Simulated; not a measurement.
## The antisite Zn_C in CaZnC2O6 (R-3) at charge 0

Wanted: the geometry of Zn_C at charge 0 in CaZnC2O6 (R-3), and the states that it brings. We take a cell of 80 host atoms with 1 C taken out and 1 Zn put in.

Method: plane-wave PAW DFT, PBEsol; relaxation and single points of a defect supercell.

## 1. The starting structure

The cell holds 80 atoms: 8 Ca, 9 Zn, 15 C and 48 O. Its edges and angles: a = 11.991 Å, b = 11.991 Å, c = 11.991 Å, α = 47.3°, β = 47.3°, γ = 47.3°. It derives from CaZnC2O6 (space group R-3). Nearest the centre at fractional (0.379, 0.379, 0.879): Zn13 at 0.00 Å, O57 at 1.29 Å, O35 at 1.29 Å, O6 at 1.29 Å, Zn32 at 3.03 Å, Zn52 at 3.03 Å, Zn2 at 3.03 Å, O58 at 3.07 Å.

Known beforehand: the electronic dielectric constant, (3.38, 3.38, 2.61), and the static one, (10.54, 10.54, 8.61), from a response run on this crystal (DFPT, PBEsol) at that run's own cell.

The cell's shortest repeat is 9.6 Å.

## 2. Geometry, PBEsol

Random displacements of about 0.05 Å break the site symmetry at the start, so that the relaxation can reach a distorted minimum if there is one. Forces are taken at one point at (¼, ¼, ¼).

A first try with fixed occupations did not converge (80 cycles in all, 35 s). This run has a Fermi–Dirac width of 0.01 eV.

Contents of q0.relax_smeared/input.yaml:

```yaml
crystal:
  lattice:
    - [4.80970327, 2.77688344, 10.62710257]
    - [-4.80970327, 2.77688344, 10.62710257]
    - [0.0, -5.55376699, 10.62710255]
  atoms:
    - { symbol: Ca, position: [0.0, 0.0, 0.0] }
    - { symbol: Zn, position: [0.25, 0.25, 0.25] }
    - { symbol: C, position: [0.37886208, 0.37886208, 0.37886208] }
    - { symbol: C, position: [0.12113792, 0.12113792, 0.12113792] }
    - { symbol: O, position: [0.36525568, 0.01819241, 0.25096024] }
    - { symbol: O, position: [0.25096024, 0.36525568, 0.01819241] }
    - { symbol: O, position: [0.01819241, 0.25096024, 0.36525568] }
    - { symbol: O, position: [0.13474432, 0.48180759, 0.24903976] }
    - { symbol: O, position: [0.24903976, 0.13474432, 0.48180759] }
    - { symbol: O, position: [0.48180759, 0.24903976, 0.13474432] }
    - { symbol: Ca, position: [0.0, 0.0, 0.5] }
    - { symbol: Zn, position: [0.25, 0.25, 0.75] }
    - { symbol: Zn, position: [0.37886208, 0.37886208, 0.87886208] }
    - { symbol: C, position: [0.12113792, 0.12113792, 0.62113792] }
    - { symbol: O, position: [0.36525568, 0.01819241, 0.75096024] }
    - { symbol: O, position: [0.25096024, 0.36525568, 0.51819241] }
    - { symbol: O, position: [0.01819241, 0.25096024, 0.86525568] }
    - { symbol: O, position: [0.13474432, 0.48180759, 0.74903976] }
    - { symbol: O, position: [0.24903976, 0.13474432, 0.98180759] }
    - { symbol: O, position: [0.48180759, 0.24903976, 0.63474432] }
    - { symbol: Ca, position: [0.0, 0.5, 0.0] }
    - { symbol: Zn, position: [0.25, 0.75, 0.25] }
    - { symbol: C, position: [0.37886208, 0.87886208, 0.37886208] }
    - { symbol: C, position: [0.12113792, 0.62113792, 0.12113792] }
    - { symbol: O, position: [0.36525568, 0.51819241, 0.25096024] }
    - { symbol: O, position: [0.25096024, 0.86525568, 0.01819241] }
    - { symbol: O, position: [0.01819241, 0.75096024, 0.36525568] }
    - { symbol: O, position: [0.13474432, 0.98180759, 0.24903976] }
    - { symbol: O, position: [0.24903976, 0.63474432, 0.48180759] }
    - { symbol: O, position: [0.48180759, 0.74903976, 0.13474432] }
    - { symbol: Ca, position: [0.0, 0.5, 0.5] }
    - { symbol: Zn, position: [0.25, 0.75, 0.75] }
    - { symbol: C, position: [0.37886208, 0.87886208, 0.87886208] }
    - { symbol: C, position: [0.12113792, 0.62113792, 0.62113792] }
    - { symbol: O, position: [0.36525568, 0.51819241, 0.75096024] }
    - { symbol: O, position: [0.25096024, 0.86525568, 0.51819241] }
    - { symbol: O, position: [0.01819241, 0.75096024, 0.86525568] }
    - { symbol: O, position: [0.13474432, 0.98180759, 0.74903976] }
    - { symbol: O, position: [0.24903976, 0.63474432, 0.98180759] }
    - { symbol: O, position: [0.48180759, 0.74903976, 0.63474432] }
    - { symbol: Ca, position: [0.5, 0.0, 0.0] }
    - { symbol: Zn, position: [0.75, 0.25, 0.25] }
    - { symbol: C, position: [0.87886208, 0.37886208, 0.37886208] }
    - { symbol: C, position: [0.62113792, 0.12113792, 0.12113792] }
    - { symbol: O, position: [0.86525568, 0.01819241, 0.25096024] }
    - { symbol: O, position: [0.75096024, 0.36525568, 0.01819241] }
    - { symbol: O, position: [0.51819241, 0.25096024, 0.36525568] }
    - { symbol: O, position: [0.63474432, 0.48180759, 0.24903976] }
    - { symbol: O, position: [0.74903976, 0.13474432, 0.48180759] }
    - { symbol: O, position: [0.98180759, 0.24903976, 0.13474432] }
    - { symbol: Ca, position: [0.5, 0.0, 0.5] }
    - { symbol: Zn, position: [0.75, 0.25, 0.75] }
    - { symbol: C, position: [0.87886208, 0.37886208, 0.87886208] }
    - { symbol: C, position: [0.62113792, 0.12113792, 0.62113792] }
    - { symbol: O, position: [0.86525568, 0.01819241, 0.75096024] }
    - { symbol: O, position: [0.75096024, 0.36525568, 0.51819241] }
    - { symbol: O, position: [0.51819241, 0.25096024, 0.86525568] }
    - { symbol: O, position: [0.63474432, 0.48180759, 0.74903976] }
    - { symbol: O, position: [0.74903976, 0.13474432, 0.98180759] }
    - { symbol: O, position: [0.98180759, 0.24903976, 0.63474432] }
    - { symbol: Ca, position: [0.5, 0.5, 0.0] }
    - { symbol: Zn, position: [0.75, 0.75, 0.25] }
    - { symbol: C, position: [0.87886208, 0.87886208, 0.37886208] }
    - { symbol: C, position: [0.62113792, 0.62113792, 0.12113792] }
    - { symbol: O, position: [0.86525568, 0.51819241, 0.25096024] }
    - { symbol: O, position: [0.75096024, 0.86525568, 0.01819241] }
    - { symbol: O, position: [0.51819241, 0.75096024, 0.36525568] }
    - { symbol: O, position: [0.63474432, 0.98180759, 0.24903976] }
    - { symbol: O, position: [0.74903976, 0.63474432, 0.48180759] }
    - { symbol: O, position: [0.98180759, 0.74903976, 0.13474432] }
    - { symbol: Ca, position: [0.5, 0.5, 0.5] }
    - { symbol: Zn, position: [0.75, 0.75, 0.75] }
    - { symbol: C, position: [0.87886208, 0.87886208, 0.87886208] }
    - { symbol: C, position: [0.62113792, 0.62113792, 0.62113792] }
    - { symbol: O, position: [0.86525568, 0.51819241, 0.75096024] }
    - { symbol: O, position: [0.75096024, 0.86525568, 0.51819241] }
    - { symbol: O, position: [0.51819241, 0.75096024, 0.86525568] }
    - { symbol: O, position: [0.63474432, 0.98180759, 0.74903976] }
    - { symbol: O, position: [0.74903976, 0.63474432, 0.98180759] }
    - { symbol: O, position: [0.98180759, 0.74903976, 0.63474432] }
  host:
    repeats: [2, 2, 2]
    atoms:
      - { symbol: Ca, position: [0.0, 0.0, 0.0] }
      - { symbol: Zn, position: [0.5, 0.5, 0.5] }
      # ... 8 more atoms of the perfect host
basis:
  ecutwfc: 420
  xc_grid: 2
hamiltonian:
  xc: pbesol
kpoints:
  mp_grid: { grid: [1, 1, 1], shift: [0.25, 0.25, 0.25] }
scf:
  occupations: { method: fermi_dirac, width: 0.01 }
  max_iter: 80
output:
  forces: true
  charged_corrections:
    epsilon: [3.38, 3.38, 2.61]
    static_epsilon: [10.54, 10.54, 8.61]
    defect_position: [0.378862, 0.378862, 0.878862]
relax:
  f_tol: 0.02
  max_steps: 80
  random_displacement: { amplitude: 0.05, seed: 1940 }
checkpoint:
  write: "../q0.relax_smeared.run"
  compress: false
  write_wavefunctions: true
  write_every: 100000
```

Command:

```console
$ dft run input.yaml --threads 4 --pin off --max-ram 7536MiB --backend cpu --events-out ev --progress --plain --runs-dir out
```

Numbers of over 12 decimals in the logs are rounded to 6 here.

The program printed:

```text
[... repeated set-up lines and file paths are left out, and long positions are rounded to six places ...]
Engine: dft, x86_64-unknown-linux-gnu
Pseudopotentials: kind: paw
Pseudopotential: Ca, paw, valence charge 10, recommended cutoff 420 eV (normal), Ca.paw
Pseudopotential: Zn, paw, valence charge 12, recommended cutoff 420 eV (normal), Zn.paw
Pseudopotential: C, paw, valence charge 4, recommended cutoff 420 eV (normal), C.paw
Pseudopotential: O, paw, valence charge 6, recommended cutoff 420 eV (normal), O.paw
Functional definition: PBEsol
  exchange = pbesol_x
  correlation = pbesol_c
Crystal: 80 atoms, lattice volume = 851.613 Å³
Basis set: ecut = 420 eV, 16631 PW (Γ), exchange–correlation on 162×162×162 points (8 copies of the dense FFT grid, shifted against one another)
Bands: 348, of which v1, the nominal top of the filled ones, is band 268 counted from 1 (267 counted from 0)
Symmetry: 1 space group operations
k-points: 1
Non-local potential: Ca, projectors of the file, l = 0: 3, l = 1: 2, l = 2: 2
Non-local potential: Zn, projectors of the file, l = 0: 2, l = 1: 2, l = 2: 3, l = 3: 1
Non-local potential: C, projectors of the file, l = 0: 2, l = 1: 2, l = 2: 1
Non-local potential: O, projectors of the file, l = 0: 2, l = 1: 2, l = 2: 1
PAW form: soft (Blöchl's): semilocal exchange-correlation on the pseudo side does not see the compensation charge
PAW frozen core: Ca, regenerated for the run's functional, and the local potential with it (the file was generated under x = pbe(κ = 0.804, μ = 0.219515), c = pbe(β = 0.066725))
PAW frozen core: Zn, regenerated for the run's functional, and the local potential with it (the file was generated under x = pbe(κ = 0.804, μ = 0.219515), c = pbe(β = 0.066725))
PAW frozen core: C, regenerated for the run's functional, and the local potential with it (the file was generated under x = pbe(κ = 0.804, μ = 0.219515), c = pbe(β = 0.066725))
PAW frozen core: O, regenerated for the run's functional, and the local potential with it (the file was generated under x = pbe(κ = 0.804, μ = 0.219515), c = pbe(β = 0.066725))
PAW one-centre angular grid: Ca, 110 points (default); XC on 64 Gauss nodes
PAW one-centre angular grid: Zn, 590 points (default); XC on 64 Gauss nodes
PAW one-centre angular grid: C, 110 points (default); XC on 64 Gauss nodes
PAW one-centre angular grid: O, 110 points (default); XC on 64 Gauss nodes
Initial density: superposition of atomic densities (neutral atoms: chi_scale 0, normalization atom), corrected by the library's trained network
Initial wavefunctions: pseudopotential atomic-orbital guess
Functional: x = pbesol(κ = 0.804, μ = 0.123457), c = pbesol(β = 0.046)
SCF iter   1: F=—  HF=-74501.492030 eV  |F-HF|=—  |Δ(HF+E_count)|=         —  Δρ=1.73e-2  dr2=2.23e0  ethr=1.77e-3  ⟨swp⟩=5.0  Hψ=1322  notcnv=0  defer=63
preconditioner: auto → Resta (q_TF=auto, 2.526 Å⁻¹)  ε∞=4.4  [insulator: Δε(μ)=0.111 eV  Ē_g=15.743 eV  σ=0.010 eV  W_gap=0.99  n_scr=218 (ndim 8)  ℏωp=29.0 eV  f_vac=0.033  D(μ)=1.53/eV (n_scr^D=0)  ε∞_Penn≈4.4]
SCF iter   2: F=—  HF=-74501.078917 eV  |F-HF|=—  |Δ(HF+E_count)|=   4.13e-1  Δρ=1.80e-2  dr2=1.08e0  ethr=4.15e-4  ⟨swp⟩=2.0  Hψ=655  notcnv=0  defer=71
SCF iter   3: F=—  HF=-74500.981249 eV  |F-HF|=—  |Δ(HF+E_count)|=   9.77e-2  Δρ=1.20e-2  dr2=4.50e-1  ethr=2.01e-4  ⟨swp⟩=2.0  Hψ=655  notcnv=0  defer=71
SCF iter   4: F=—  HF=-74500.896044 eV  |F-HF|=—  |Δ(HF+E_count)|=   8.52e-2  Δρ=7.69e-3  dr2=1.66e-1  ethr=8.39e-5  ⟨swp⟩=2.0  Hψ=474  notcnv=0  defer=71
SCF iter   5: F=—  HF=-74500.889509 eV  |F-HF|=—  |Δ(HF+E_count)|=   6.53e-3  Δρ=9.64e-3  dr2=2.43e-1  ethr=3.10e-5  ⟨swp⟩=2.0  Hψ=655  notcnv=0  defer=71
SCF iter   6: F=—  HF=-74500.881199 eV  |F-HF|=—  |Δ(HF+E_count)|=   8.31e-3  Δρ=6.33e-3  dr2=1.19e-1  ethr=3.10e-5  ⟨swp⟩=1.0  Hψ=277  notcnv=0  defer=71
SCF iter   7: F=—  HF=-74500.874960 eV  |F-HF|=—  |Δ(HF+E_count)|=   6.24e-3  Δρ=9.59e-4  dr2=7.57e-3  ethr=2.21e-5  ⟨swp⟩=1.0  Hψ=277  notcnv=0  defer=71
SCF iter   8: F=—  HF=-74500.876225 eV  |F-HF|=—  |Δ(HF+E_count)|=   1.27e-3  Δρ=1.66e-3  dr2=1.42e-2  ethr=1.41e-6  ⟨swp⟩=2.0  Hψ=279  notcnv=0  defer=71
SCF iter   9: F=—  HF=-74500.875875 eV  |F-HF|=—  |Δ(HF+E_count)|=   3.50e-4  Δρ=8.90e-4  dr2=6.92e-3  ethr=1.41e-6  ⟨swp⟩=1.0  Hψ=277  notcnv=0  defer=71
SCF iter  10: F=—  HF=-74500.875726 eV  |F-HF|=—  |Δ(HF+E_count)|=   1.49e-4  Δρ=7.85e-4  dr2=5.68e-3  ethr=1.29e-6  ⟨swp⟩=1.0  Hψ=277  notcnv=0  defer=71
SCF iter  11: F=—  HF=-74500.875729 eV  |F-HF|=—  |Δ(HF+E_count)|=   3.85e-6  Δρ=1.63e-3  dr2=1.10e-2  ethr=1.06e-6  ⟨swp⟩=2.0  Hψ=278  notcnv=0  defer=71  recentre
SCF iter  12: F=—  HF=-74500.875318 eV  |F-HF|=—  |Δ(HF+E_count)|=   4.11e-4  Δρ=6.92e-4  dr2=4.05e-3  ethr=1.06e-6  ⟨swp⟩=2.0  Hψ=278  notcnv=0  defer=71
SCF iter  13: F=—  HF=-74500.875109 eV  |F-HF|=—  |Δ(HF+E_count)|=   2.10e-4  Δρ=5.26e-4  dr2=2.68e-3  ethr=7.56e-7  ⟨swp⟩=1.0  Hψ=277  notcnv=0  defer=71
SCF iter  14: F=—  HF=-74500.874997 eV  |F-HF|=—  |Δ(HF+E_count)|=   1.11e-4  Δρ=5.73e-4  dr2=2.38e-3  ethr=5.00e-7  ⟨swp⟩=1.0  Hψ=277  notcnv=0  defer=71
SCF iter  15: F=—  HF=-74500.874935 eV  |F-HF|=—  |Δ(HF+E_count)|=   6.23e-5  Δρ=7.10e-4  dr2=2.38e-3  ethr=4.44e-7  ⟨swp⟩=2.0  Hψ=279  notcnv=0  defer=71
SCF iter  16: F=—  HF=-74500.874832 eV  |F-HF|=—  |Δ(HF+E_count)|=   1.03e-4  Δρ=3.00e-4  dr2=1.04e-3  ethr=4.43e-7  ⟨swp⟩=1.0  Hψ=277  notcnv=0  defer=71
SCF iter  17: F=—  HF=-74500.874827 eV  |F-HF|=—  |Δ(HF+E_count)|=   5.15e-6  Δρ=2.57e-4  dr2=6.94e-4  ethr=1.95e-7  ⟨swp⟩=2.0  Hψ=523  notcnv=0  defer=71
SCF iter  18: F=—  HF=-74500.874808 eV  |F-HF|=—  |Δ(HF+E_count)|=   1.94e-5  Δρ=1.75e-4  dr2=3.90e-4  ethr=1.30e-7  ⟨swp⟩=2.0  Hψ=358  notcnv=0  defer=71
SCF iter  19: F=—  HF=-74500.874820 eV  |F-HF|=—  |Δ(HF+E_count)|=   1.22e-5  Δρ=3.56e-4  dr2=5.51e-4  ethr=7.27e-8  ⟨swp⟩=3.0  Hψ=523  notcnv=0  defer=71
SCF iter  20: F=—  HF=-74500.874806 eV  |F-HF|=—  |Δ(HF+E_count)|=   1.36e-5  Δρ=1.58e-4  dr2=2.66e-4  ethr=7.27e-8  ⟨swp⟩=2.0  Hψ=278  notcnv=0  defer=71
SCF iter  21: F=—  HF=-74500.874806 eV  |F-HF|=—  |Δ(HF+E_count)|=   3.30e-7  Δρ=1.43e-4  dr2=2.41e-4  ethr=4.97e-8  ⟨swp⟩=1.0  Hψ=277  notcnv=0  defer=71
SCF iter  22: F=—  HF=-74500.874798 eV  |F-HF|=—  |Δ(HF+E_count)|=   7.46e-6  Δρ=1.49e-4  dr2=2.31e-4  ethr=4.50e-8  ⟨swp⟩=2.0  Hψ=315  notcnv=0  defer=71
SCF iter  23: F=—  HF=-74500.874789 eV  |F-HF|=—  |Δ(HF+E_count)|=   9.30e-6  Δρ=1.39e-4  dr2=1.98e-4  ethr=4.31e-8  ⟨swp⟩=1.0  Hψ=348  notcnv=0  defer=71
[...]
relax step   7: F+E_penalty+E_count = -74523.34671072 eV  Δ(F+E_penalty+E_count) = -2.351e-1 eV  max|allowed force component| = 1.607e-1 eV/Å  Δτ_max = 0.1759 Å  (12 SCF iters, dr2 threshold 6.96e-5 eV, accepted)
relax step   8: F+E_penalty+E_count = -74523.36327790 eV  Δ(F+E_penalty+E_count) = -1.657e-2 eV  max|allowed force component| = 2.413e-1 eV/Å  Δτ_max = 0.2000 Å  (34 SCF iters, dr2 threshold 2.46e-6 eV, accepted)
relax step   9: F+E_penalty+E_count = -74523.41065730 eV  Δ(F+E_penalty+E_count) = -4.738e-2 eV  max|allowed force component| = 2.446e-1 eV/Å  Δτ_max = 0.1067 Å  (34 SCF iters, dr2 threshold 5.53e-6 eV, accepted)
relax step  10: F+E_penalty+E_count = -74523.45044486 eV  Δ(F+E_penalty+E_count) = -3.979e-2 eV  max|allowed force component| = 1.775e-1 eV/Å  Δτ_max = 0.0882 Å  (22 SCF iters, dr2 threshold 5.98e-5 eV, accepted)
relax step  11: F+E_penalty+E_count = -74523.46179980 eV  Δ(F+E_penalty+E_count) = -1.135e-2 eV  max|allowed force component| = 2.393e-1 eV/Å  Δτ_max = 0.0671 Å  (23 SCF iters, dr2 threshold 1.66e-5 eV, accepted)
relax step  12: F+E_penalty+E_count = -74523.47374854 eV  Δ(F+E_penalty+E_count) = -1.195e-2 eV  max|allowed force component| = 1.536e-1 eV/Å  Δτ_max = 0.0304 Å  (19 SCF iters, dr2 threshold 3.02e-5 eV, accepted)
relax step  13: F+E_penalty+E_count = -74523.47954136 eV  Δ(F+E_penalty+E_count) = -5.793e-3 eV  max|allowed force component| = 4.953e-2 eV/Å  Δτ_max = 0.0583 Å  (26 SCF iters, dr2 threshold 9.73e-6 eV, accepted)
relax step  14: F+E_penalty+E_count = -74523.48019590 eV  Δ(F+E_penalty+E_count) = -6.545e-4 eV  max|allowed force component| = 4.964e-2 eV/Å  Δτ_max = 0.0220 Å  (48 SCF iters, accepted)
relax step  15: F+E_penalty+E_count = -74523.48188370 eV  Δ(F+E_penalty+E_count) = -1.688e-3 eV  max|allowed force component| = 2.001e-2 eV/Å  Δτ_max = 0.0133 Å  (35 SCF iters, accepted)
SCF iter   1: F=—  HF=-74523.481318 eV  |F-HF|=—  |Δ(HF+E_count)|=         —  Δρ=1.14e-3  dr2=9.78e-3  ethr=2.38e-6  ⟨swp⟩=4.0  Hψ=793  notcnv=0  defer=70
SCF iter   2: F=—  HF=-74523.482395 eV  |F-HF|=—  |Δ(HF+E_count)|=   1.08e-3  Δρ=2.94e-3  dr2=4.58e-2  ethr=1.82e-6  ⟨swp⟩=2.0  Hψ=404  notcnv=0  defer=70  recentre
[...]
SCF iter  11: F=—  HF=-74523.481981 eV  |F-HF|=—  |Δ(HF+E_count)|=   6.42e-7  Δρ=3.79e-5  dr2=1.26e-5  ethr=3.74e-9  ⟨swp⟩=2.0  Hψ=324  notcnv=0  defer=70
SCF iter  12: F=—  HF=-74523.481980 eV  |F-HF|=—  |Δ(HF+E_count)|=   7.05e-7  Δρ=2.89e-5  dr2=7.01e-6  ethr=2.36e-9  ⟨swp⟩=2.0  Hψ=322  notcnv=0  defer=70
SCF iter  13: F=—  HF=-74523.481980 eV  |F-HF|=—  |Δ(HF+E_count)|=   2.55e-7  Δρ=1.99e-5  dr2=3.69e-6  ethr=1.31e-9  ⟨swp⟩=1.0  Hψ=278  notcnv=0  defer=70
SCF iter  14: F=—  HF=-74523.481980 eV  |F-HF|=—  |Δ(HF+E_count)|=   1.31e-7  Δρ=2.40e-5  dr2=4.72e-6  ethr=6.89e-10  ⟨swp⟩=2.0  Hψ=329  notcnv=0  defer=70
SCF iter  15: F=—  HF=-74523.481980 eV  |F-HF|=—  |Δ(HF+E_count)|=   1.23e-7  Δρ=1.48e-5  dr2=2.04e-6  ethr=6.89e-10  ⟨swp⟩=1.0  Hψ=278  notcnv=0  defer=70
SCF iter  16: F=—  HF=-74523.481980 eV  |F-HF|=—  |Δ(HF+E_count)|=   1.04e-7  Δρ=1.82e-5  dr2=2.66e-6  ethr=3.81e-10  ⟨swp⟩=1.0  Hψ=278  notcnv=0  defer=70
SCF iter  17: F=—  HF=-74523.481980 eV  |F-HF|=—  |Δ(HF+E_count)|=   1.14e-7  Δρ=1.00e-5  dr2=9.65e-7  ethr=3.81e-10  ⟨swp⟩=1.0  Hψ=278  notcnv=0  defer=70
SCF iter  18: F=—  HF=-74523.481980 eV  |F-HF|=—  |Δ(HF+E_count)|=   4.88e-8  Δρ=1.02e-5  dr2=8.07e-7  ethr=1.80e-10  ⟨swp⟩=2.0  Hψ=526  notcnv=0  defer=70
SCF iter  19: F=—  HF=-74523.481980 eV  |F-HF|=—  |Δ(HF+E_count)|=   3.38e-8  Δρ=8.48e-6  dr2=7.17e-7  ethr=1.50e-10  ⟨swp⟩=2.0  Hψ=402  notcnv=0  defer=70
SCF iter  20: F=—  HF=-74523.481980 eV  |F-HF|=—  |Δ(HF+E_count)|=   1.82e-8  Δρ=7.39e-6  dr2=5.31e-7  ethr=1.34e-10  ⟨swp⟩=2.0  Hψ=322  notcnv=0  defer=70
SCF iter  21: F=—  HF=-74523.481979 eV  |F-HF|=—  |Δ(HF+E_count)|=   2.67e-8  Δρ=5.41e-6  dr2=2.87e-7  ethr=9.90e-11  ⟨swp⟩=2.0  Hψ=281  notcnv=0  defer=70
SCF iter  22: F=—  HF=-74523.481979 eV  |F-HF|=—  |Δ(HF+E_count)|=   1.87e-8  Δρ=3.63e-6  dr2=1.20e-7  ethr=5.35e-11  ⟨swp⟩=2.0  Hψ=456  notcnv=0  defer=70
SCF iter  23: F=-74523.481979 eV  HF=-74523.481979 eV  |F-HF|=8.94e-8  |Δ(HF+E_count)|=   3.45e-9  Δρ=3.49e-6  dr2=9.93e-8  ethr=1.87e-11  ⟨swp⟩=3.0  Hψ=867  notcnv=0
SCF 16 converged in 23 iterations: F = -74523.481979 eV  dr2 = 9.93e-8
relax step  16: F+E_penalty+E_count = -74523.48197937 eV  Δ(F+E_penalty+E_count) = -9.566e-5 eV  max|allowed force component| = 3.046e-3 eV/Å  Δτ_max = 0.0028 Å  (23 SCF iters, accepted)
NSCF: frozen V_eff on 1 k-points
the band table was solved once a step of the walk had ended and its energy, with any forces and stress, was formed, with the checks that follow a solve (1352 applications of the Hamiltonian). They found nothing against the state; [...]
SCF converged after 23 iterations
Free energy (F): -74523.481979 eV
Harris-Foulkes:  -74523.481979 eV  (|F-HF|=8.94e-8)
Internal energy: -74523.454270 eV  (E = F + TS)
E sigma→0 (E₀):  -74523.468125 eV
Entropy (-TS):   -0.027709 eV (-0.346 meV/atom)
Fermi energy:    6.027892 eV
--- Per-component energies (eV) ---
  E_band       = -1837.630817
  E_kinetic    = 13179.226488
  E_local      = -41612.704088  (includes V_loc(G=0)·N_el)
  E_nonlocal   = 8852.940957
  E_hartree    = 15460.324315
  E_xc         = -6485.264304
  E_vxc        = -7167.229749  (∫ρ·V_xc dr)
  E_paw        = -31627.541969  (= ΣΔE_a)
  E_vpaw       = -6010.617023  (= ΣTr[D̂ρ^β])
  E_aug_tail   = 0.115244  (compensation charges beyond the density's cutoff)
  E_ewald      = -32300.687790
  E_core_change = 10.136876  (= ΣΔE_core)
  E_smearing   = -0.027709  (= −TS)
  E_closure    = 0.000000  (closes the sum)
  Σ components = -74523.481979   (vs F -74523.481979, Δ=0.00e0)
--- Forces (eV/Å), atoms counted from 1 ---
  atom   1  Ca    -0.00019674     0.00021703     0.00089827
  atom   2  Zn    -0.00095470    -0.00142235    -0.00075627
  [... 3 atoms left out ...]
  atom   6  O      0.00076598    -0.00104860     0.00211098
  [... 3 atoms left out ...]
  atom  10  O      0.00146721    -0.00017284     0.00027012
  [... 2 atoms left out ...]
  atom  13  Zn    -0.00188045    -0.00072770    -0.00096144
  [... 18 atoms left out ...]
  atom  32  Zn    -0.00110430     0.00101914    -0.00000231
  [... 2 atoms left out ...]
  atom  35  O     -0.00110754     0.00051872     0.00148499
  [... 3 atoms left out ...]
  atom  39  O     -0.00079591    -0.00090107    -0.00010704
  [... 12 atoms left out ...]
  atom  52  Zn     0.00127796     0.00140901     0.00013145
  [... 4 atoms left out ...]
  atom  57  O      0.00144322    -0.00027343     0.00110907
  atom  58  O     -0.00071722     0.00179749    -0.00039836
  [... 22 atoms left out ...]
  max |Σ_I F_I| component: 5.54e-5 eV/Å
--- Band table (eV) ---
  k-point 0: bands = ["-32.4781", "-32.2761", "-32.2753", "-32.2750", [... 340 left out ...] "15.7213", "15.7592", "15.8441", "15.9188"]
--- Relaxed structure (16 steps of the walk, 16 accepted, 0 SCFs on fresh bases) ---
  F+E_penalty+E_count = -74523.48197937 eV   max|allowed force component| = 3.046e-3 eV/Å
  atoms:
    - { symbol: Ca, position: [9.471147806513537e-5, -0.009017, 0.011861] }
    - { symbol: Zn, position: [0.242976, 0.233390, 0.266423] }
    [... 3 atoms left out ...]
    - { symbol: O, position: [0.251849, 0.309517, 0.059534] }
    [... 3 atoms left out ...]
    - { symbol: O, position: [0.489398, 0.253981, 0.111274] }
    [... 2 atoms left out ...]
    - { symbol: Zn, position: [0.406348, 0.405227, 0.905997] }
    [... 18 atoms left out ...]
    - { symbol: Zn, position: [0.234327, 0.765696, 0.742799] }
    [... 2 atoms left out ...]
    - { symbol: O, position: [0.310384, 0.558800, 0.751719] }
    [... 3 atoms left out ...]
    - { symbol: O, position: [0.254863, 0.610740, 0.989199] }
    [... 12 atoms left out ...]
    - { symbol: Zn, position: [0.766697, 0.242023, 0.734023] }
    [... 4 atoms left out ...]
    - { symbol: O, position: [0.559828, 0.250980, 0.809991] }
    - { symbol: O, position: [0.611639, 0.488472, 0.754633] }
    [... 22 atoms left out ...]
```

Elapsed: 5.3 min, on 4 threads of INTEL XEON PLATINUM 8581C at 2.30GHz (Emerald Rapids), shared host; peak memory 2.1 GiB; 19 min of CPU time.

(Part 1 of 2 ends here.)

[Logs are printed without paths, hosts, clocks, repeated set-up lines and the standing remarks that a program may print on its own settings, such as how far it seeks lower states.]

[Hosts, paths, dates, database ids (printed as entryN), source tags and the programs' standing remarks are cut or masked in the printed files.]

[A defect's name tells the site on which it was built; relaxed atoms can leave that site.]

[For some hosts the program warned that the k-mesh of the response run may be too coarse for force constants and the static dielectric constant; such warnings are not shown here.]
